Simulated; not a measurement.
# CaSe: what the settings do to the optical spectrum

How far do the settings move the optical read-outs of CaSe? The cell comes from an older database entry, whose edges can differ from later determinations, mostly by under a per cent.

Program: an electronic-structure code. Level of theory: DFT, PBEsol, plane-wave PAW, default files, scalar-relativistic, independent-particle optical response without local fields. Results are calculated unless marked as measured.

The database entry behind the starting cell differs from later determinations by our own check (0.1 to 0.3 % short, probably kX units), so it need not match the best structure at ambient conditions.

## (1) The structure

It takes space group Fm-3m (No. 225, cubic). The conventional cell has a = 5.912 Å, b = 5.912 Å, c = 5.912 Å, α = 90.00°, β = 90.00°, γ = 90.00°. Nearest to Se lie 6 Ca at 2.96 Å. Nearest to Ca lie 6 Se at 2.96 Å. Farther neighbours and most contacts between anions are not listed.

## (2) Spectrum

With the density converged, the vertical transitions are summed over the zone.

The input, input.yaml:

```yaml
crystal:
  lattice:
    - [0.0, 2.956, 2.956]
    - [2.956, 0.0, 2.956]
    - [2.956, 2.956, 0.0]
  atoms:
    - { symbol: Se, position: [0.5, 0.5, 0.5] }
    - { symbol: Ca, position: [0.0, 0.0, 0.0] }
kpoints:
  mp_grid: { grid: [7, 7, 7] }
scf:
  occupations: { method: fixed }
hamiltonian:
  xc: pbesol
  pseudopotentials: { kind: paw }
output:
  optics:
    e_range: [0, 14]
    de: 0.05
    sigma: 0.1
    nscf_kmesh: { grid: [8, 8, 8] }
    bands: { spectra_wanted_up_to: 14 }
```

Started as:

```console
dft run input.yaml --threads 4 --pin off --max-ram 8192MiB --backend cpu --events-out ev --progress --plain --runs-dir out
```

Numbers of over 12 decimals in the logs are rounded to 6 here.

Output:

```text
[...]
Crystal: 2 atoms, lattice volume = 51.659 Å³
Basis set: ecut = 420 eV, 965 PW (Γ)
Bands: 17, of which v1, the nominal top of the filled ones, is band 13 counted from 1 (12 counted from 0)
[...]
Space group: Fm-3m (ITA 225), of the structure as read, at distance tolerance 3.7e-5 Å
k-points: 20 of 343
[...]
preconditioner: auto → none  [insulator: Δε(μ)=1.957 eV  Ē_g=8.870 eV  n_scr=14 (ndim 8)  ℏωp=14.6 eV  f_vac=0.000  ε∞_Penn≈3.7]
[...]
SCF 1 converged in 9 iterations: F = -7222.035768 eV  dr2 = 4.07e-13
[...]
SCF converged after 9 iterations
Free energy (F): -7222.035768 eV
[...]
Fermi energy:    6.988446 eV
[...]
(head of the table of spectra)
# eps_inf(xx yy zz) = 6.318515 6.318515 6.318515
# eps_inf_bands = all
# eps_inf_summed_bands(xx yy zz) = 6.287597 6.287597 6.287597
# eps_inf_completed(xx yy zz) = 6.318515 6.318515 6.318515
# k_sum = mesh_cells
# eps2_relative_error = 0.0014
# eps_inf_relative_error = 0.0038
# f_sum_n_eff(xx yy zz) = 13.043635 13.043635 13.043635 of n_electrons = 26.000000
# f_sum_n_eff_momentum_only(xx yy zz) = 12.190768 12.190768 12.190768
# n_bands = 31
# n_bands_set_by = photon_energy
# valid_up_to_ev = 20.186328
# evaluated_top_ev = 71.300000
# all_electron_strengths = true
# band_completion = completed
# lanczos_steps = 7
# wanted_up_to_ev = 14.000000
# change_inside_cells = 0.0003 (estimated)
```

It took 4.8 s on 4 threads of AMD EPYC 7B13 (Zen 3), shared host; peak memory 0.69 GiB; 17 s of CPU time.

This step gave:

```
electronic dielectric constant ε∞, mean over x, y and z (by symmetry where fewer were run)                                                          : 6.319
absorption onset, first axis (α over 10⁴ cm⁻¹, or the direct gap if that lies higher)                                                               : 2.882 eV
main peak of Im epsilon, first axis                                                                                                                 : 5.585 eV
photocurrent from vertical transitions in a film 500 nm thick on a perfect mirror (two passes), AM1.5G, no front reflection, all carriers collected : 2.536 mA/cm²
least direct gap on the mesh                                                                                                                        : 2.882 eV
bands summed                                                                                                                                        : 31
spectra valid up to                                                                                                                                 : 20.19 eV
program's estimate of the k-sum error in Im epsilon                                                                                                 : 0.14 %
electrons in the f-sum                                                                                                                              : 13.04
```

The Im ε, any direction by photon energy; read off at these points:

photon energy (eV), Im ε, any direction and a bar:
```
     2.50       0.00 
     3.00       2.16 #######
     3.50       5.79 ##################
     4.00       7.56 #######################
     4.50       8.08 #########################
     5.00       8.26 #########################
     5.50       9.32 #############################
     5.60       9.78 ##############################
     6.00       8.50 ##########################
     6.50       7.52 #######################
     7.00       7.54 #######################
     7.15       7.80 ########################
     7.50       5.68 #################
     8.00       3.13 ##########
     8.50       3.42 ##########
     9.00       1.36 ####
     9.50       1.55 #####
    10.00       1.66 #####
    10.50       2.11 ######
    11.00       2.05 ######
    11.50       2.43 #######
    12.00       0.96 ###
    12.50       0.77 ##
    13.00       0.70 ##
    13.50       0.67 ##
    14.00       0.77 ##
```

The most distinct maxima of the Im ε, any direction lie at 5.60 and 11.45 eV, the highest at 5.6 eV. 

## (3) Scissors of 0.4 eV

The gap is opened by hand; the transitions move up and the static response falls.

input.yaml, as its differences from that of step 2:

```diff
@@ -20,2 +20,3 @@
     sigma: 0.1
+    scissors: 0.4
     nscf_kmesh: { grid: [8, 8, 8] }
```

Output:

```text
[...]
Crystal: 2 atoms, lattice volume = 51.659 Å³
Basis set: ecut = 420 eV, 965 PW (Γ)
Bands: 17, of which v1, the nominal top of the filled ones, is band 13 counted from 1 (12 counted from 0)
[...]
k-points: 20 of 343
[...]
SCF 1 converged in 9 iterations: F = -7222.035768 eV  dr2 = 4.07e-13
[...]
SCF converged after 9 iterations
Free energy (F): -7222.035768 eV
[...]
Fermi energy:    6.988446 eV
[...]
(head of the table of spectra)
# eps_inf(xx yy zz) = 5.953819 5.953819 5.953819
# eps_inf_bands = all
# eps_inf_summed_bands(xx yy zz) = 5.921047 5.921047 5.921047
# eps_inf_completed(xx yy zz) = 5.953819 5.953819 5.953819
# k_sum = mesh_cells
# eps2_relative_error = 0.0014
# eps_inf_relative_error = 0.0038
# f_sum_n_eff(xx yy zz) = 12.976380 12.976380 12.976380 of n_electrons = 26.000000
# f_sum_n_eff_momentum_only(xx yy zz) = 12.148608 12.148608 12.148608
# n_bands = 30
# n_bands_set_by = photon_energy
# valid_up_to_ev = 20.379748
# evaluated_top_ev = 71.700000
# all_electron_strengths = true
# band_completion = completed
# lanczos_steps = 7
# wanted_up_to_ev = 14.000000
# change_inside_cells = 0.0002 (estimated)
```

The job ended after 4.7 s (4 threads; peak memory 0.7 GiB).

Numbers from this step:

* electronic dielectric constant ε∞, mean over x, y and z (by symmetry where fewer were run): 5.954
* absorption onset, first axis (α over 10⁴ cm⁻¹, or the direct gap if that lies higher): 3.282 eV
* main peak of Im epsilon, first axis: 5.985 eV
* photocurrent from vertical transitions in a film 500 nm thick on a perfect mirror (two passes), AM1.5G, no front reflection, all carriers collected: 0.8605 mA/cm²
* least direct gap on the mesh: 3.282 eV
* bands summed: 30
* spectra valid up to: 20.38 eV
* electrons in the f-sum: 12.98

The runs together. Im ε against photon energy; read off at these points:

```csv
photon energy (eV),base run,scissors of 0.4 eV
2.50,0,0
3.00,2.16,2.4e-5
3.50,5.79,3.03
4.00,7.56,6.72
4.50,8.08,7.49
5.00,8.26,8.13
5.50,9.32,8.30
5.60,9.78,8.38
6.00,8.50,9.78
6.50,7.52,8.52
7.00,7.54,7.30
7.15,7.80,6.92
7.50,5.68,7.71
8.00,3.13,5.26
8.50,3.42,3.23
9.00,1.36,3.09
9.50,1.55,1.16
10.00,1.66,1.56
10.50,2.11,1.84
11.00,2.05,2.17
11.50,2.43,2.17
12.00,0.960,2.07
12.50,0.770,0.895
13.00,0.700,0.747
13.50,0.666,0.691
14.00,0.769,0.660
```

ε∞ goes from 6.32 to 5.95, the least direct gap goes from 2.88 to 3.28 eV, the onset goes from 2.88 to 3.28 eV and the main peak goes from 5.59 to 5.99 eV, at about the same cost.

## (4) Scissors of 0.8 eV

A scissors shift moves all empty bands up rigidly, as a cheap stand-in for the quasiparticle correction.

input.yaml, as its differences from that of step 3:

```diff
@@ -20,3 +20,3 @@
     sigma: 0.1
-    scissors: 0.4
+    scissors: 0.8
     nscf_kmesh: { grid: [8, 8, 8] }
```

Output:

```text
[...]
Crystal: 2 atoms, lattice volume = 51.659 Å³
Basis set: ecut = 420 eV, 965 PW (Γ)
Bands: 17, of which v1, the nominal top of the filled ones, is band 13 counted from 1 (12 counted from 0)
[...]
k-points: 20 of 343
[...]
SCF 1 converged in 9 iterations: F = -7222.035768 eV  dr2 = 4.07e-13
[...]
SCF converged after 9 iterations
Free energy (F): -7222.035768 eV
[...]
Fermi energy:    6.988446 eV
[...]
(head of the table of spectra)
# eps_inf(xx yy zz) = 5.640808 5.640808 5.640808
# eps_inf_bands = all
# eps_inf_summed_bands(xx yy zz) = 5.608278 5.608278 5.608278
# eps_inf_completed(xx yy zz) = 5.640808 5.640808 5.640808
# k_sum = mesh_cells
# eps2_relative_error = 0.0014
# eps_inf_relative_error = 0.0038
# f_sum_n_eff(xx yy zz) = 12.976380 12.976380 12.976380 of n_electrons = 26.000000
# f_sum_n_eff_momentum_only(xx yy zz) = 12.148608 12.148608 12.148608
# n_bands = 30
# n_bands_set_by = photon_energy
# valid_up_to_ev = 20.779748
# evaluated_top_ev = 72.100000
# all_electron_strengths = true
# band_completion = completed
# lanczos_steps = 7
# wanted_up_to_ev = 14.000000
# change_inside_cells = 0.0002 (estimated)
```

Run time: 4.8 s. Hardware: 4 threads; peak memory 0.7 GiB; 17 s of CPU time.

Numbers from this step:

```
electronic dielectric constant ε∞, mean over x, y and z (by symmetry where fewer were run)                                                          : 5.641
absorption onset, first axis (α over 10⁴ cm⁻¹, or the direct gap if that lies higher)                                                               : 3.682 eV
main peak of Im epsilon, first axis                                                                                                                 : 6.385 eV
photocurrent from vertical transitions in a film 500 nm thick on a perfect mirror (two passes), AM1.5G, no front reflection, all carriers collected : 0.1999 mA/cm²
least direct gap on the mesh                                                                                                                        : 3.682 eV
spectra valid up to                                                                                                                                 : 20.78 eV
```

The runs together. Im ε against photon energy; read off at these points:

```csv
photon energy (eV),base run,scissors of 0.8 eV
2.50,0,0
3.00,2.16,0
3.50,5.79,0.00437
4.00,7.56,3.73
4.50,8.08,7.47
5.00,8.26,7.50
5.50,9.32,8.17
5.60,9.78,8.20
6.00,8.50,8.38
6.40,7.62,9.78
6.50,7.52,8.69
7.00,7.54,8.21
7.15,7.80,7.72
7.50,5.68,6.93
8.00,3.13,7.60
8.50,3.42,4.58
9.00,1.36,3.36
9.50,1.55,2.53
10.00,1.66,1.19
10.50,2.11,1.56
11.00,2.05,1.95
11.50,2.43,2.05
12.00,0.960,2.25
12.50,0.770,1.74
13.00,0.700,0.826
13.50,0.666,0.740
14.00,0.769,0.692
```

ε∞ goes from 6.32 to 5.64, the least direct gap goes from 2.88 to 3.68 eV, the onset goes from 2.88 to 3.68 eV and the main peak goes from 5.59 to 6.39 eV, at about the same cost.

## (5) Scissors of 1.2 eV

input.yaml, as its differences from that of step 4:

```diff
@@ -20,3 +20,3 @@
     sigma: 0.1
-    scissors: 0.8
+    scissors: 1.2
     nscf_kmesh: { grid: [8, 8, 8] }
```

Output:

```text
[...]
Crystal: 2 atoms, lattice volume = 51.659 Å³
Basis set: ecut = 420 eV, 965 PW (Γ)
Bands: 17, of which v1, the nominal top of the filled ones, is band 13 counted from 1 (12 counted from 0)
[...]
k-points: 20 of 343
[...]
SCF 1 converged in 9 iterations: F = -7222.035768 eV  dr2 = 4.07e-13
[...]
SCF converged after 9 iterations
Free energy (F): -7222.035768 eV
[...]
Fermi energy:    6.988446 eV
[...]
(head of the table of spectra)
# eps_inf(xx yy zz) = 5.368983 5.368983 5.368983
# eps_inf_bands = all
# eps_inf_summed_bands(xx yy zz) = 5.334472 5.334472 5.334472
# eps_inf_completed(xx yy zz) = 5.368983 5.368983 5.368983
# k_sum = mesh_cells
# eps2_relative_error = 0.0014
# eps_inf_relative_error = 0.0038
# f_sum_n_eff(xx yy zz) = 12.906033 12.906033 12.906033 of n_electrons = 26.000000
# f_sum_n_eff_momentum_only(xx yy zz) = 12.104396 12.104396 12.104396
# n_bands = 29
# n_bands_set_by = photon_energy
# valid_up_to_ev = 19.836985
# evaluated_top_ev = 69.700000
# all_electron_strengths = true
# band_completion = completed
# lanczos_steps = 7
# wanted_up_to_ev = 14.000000
# change_inside_cells = 0.0002 (estimated)
```

Wall time 4.7 s (4 threads); peak memory 0.68 GiB; 16 s of CPU time.

This step gave:

| Quantity | Value |
| --- | --- |
| electronic dielectric constant ε∞, mean over x, y and z (by symmetry where fewer were run) | 5.369 |
| absorption onset, first axis (α over 10⁴ cm⁻¹, or the direct gap if that lies higher) | 4.082 eV |
| main peak of Im epsilon, first axis | 6.785 eV |
| least direct gap on the mesh | 4.082 eV |
| bands summed | 29 |
| spectra valid up to | 19.84 eV |
| electrons in the f-sum | 12.91 |

The runs together. Table of Im ε by photon energy; read off at these points:

```csv
photon energy (eV),base run,scissors of 1.2 eV
2.50,0,0
3.00,2.16,0
3.50,5.79,0
4.00,7.56,0.138
4.50,8.08,4.43
5.00,8.26,7.65
5.50,9.32,7.71
5.60,9.78,7.96
6.00,8.50,8.20
6.50,7.52,8.52
6.80,7.06,9.78
7.00,7.54,7.66
7.15,7.80,8.23
7.50,5.68,7.87
8.00,3.13,7.06
8.50,3.42,6.60
9.00,1.36,3.92
9.50,1.55,3.28
10.00,1.66,2.15
10.50,2.11,1.38
11.00,2.05,1.57
11.50,2.43,1.86
12.00,0.960,1.94
12.50,0.770,2.31
13.00,0.700,1.32
13.50,0.666,0.786
14.00,0.769,0.749
```

ε∞ goes from 6.32 to 5.37, the least direct gap goes from 2.88 to 4.08 eV, the onset goes from 2.88 to 4.08 eV and the main peak goes from 5.59 to 6.79 eV, at about the same cost.

## (6) Scissors of 1.6 eV

input.yaml, as its differences from that of step 5:

```diff
@@ -20,3 +20,3 @@
     sigma: 0.1
-    scissors: 1.2
+    scissors: 1.6
     nscf_kmesh: { grid: [8, 8, 8] }
```

Output:

```text
[...]
Crystal: 2 atoms, lattice volume = 51.659 Å³
Basis set: ecut = 420 eV, 965 PW (Γ)
Bands: 17, of which v1, the nominal top of the filled ones, is band 13 counted from 1 (12 counted from 0)
[...]
k-points: 20 of 343
[...]
SCF 1 converged in 9 iterations: F = -7222.035768 eV  dr2 = 4.07e-13
[...]
SCF converged after 9 iterations
Free energy (F): -7222.035768 eV
[...]
Fermi energy:    6.988446 eV
[...]
(head of the table of spectra)
# eps_inf(xx yy zz) = 5.129943 5.129943 5.129943
# eps_inf_bands = all
# eps_inf_summed_bands(xx yy zz) = 5.095699 5.095699 5.095699
# eps_inf_completed(xx yy zz) = 5.129943 5.129943 5.129943
# k_sum = mesh_cells
# eps2_relative_error = 0.0014
# eps_inf_relative_error = 0.0038
# f_sum_n_eff(xx yy zz) = 12.906033 12.906033 12.906033 of n_electrons = 26.000000
# f_sum_n_eff_momentum_only(xx yy zz) = 12.104396 12.104396 12.104396
# n_bands = 29
# n_bands_set_by = photon_energy
# valid_up_to_ev = 20.236985
# evaluated_top_ev = 70.100000
# all_electron_strengths = true
# band_completion = completed
# lanczos_steps = 7
# wanted_up_to_ev = 14.000000
# change_inside_cells = 0.0001 (estimated)
```

Elapsed: 4.7 s, on 4 threads; peak memory 0.69 GiB.

Numbers from this step:

* electronic dielectric constant ε∞, mean over x, y and z (by symmetry where fewer were run): 5.130
* absorption onset, first axis (α over 10⁴ cm⁻¹, or the direct gap if that lies higher): 4.482 eV
* main peak of Im epsilon, first axis: 7.185 eV
* least direct gap on the mesh: 4.482 eV
* spectra valid up to: 20.24 eV

(Part 1 of 2 ends here.)

[Logs are printed without paths, hosts, clocks, repeated set-up lines and the standing remarks that a program may print on its own settings, such as how far it seeks lower states.]

[Hosts, paths, dates, database ids (printed as entryN), source tags and the programs' standing remarks are cut or masked in the printed files.]
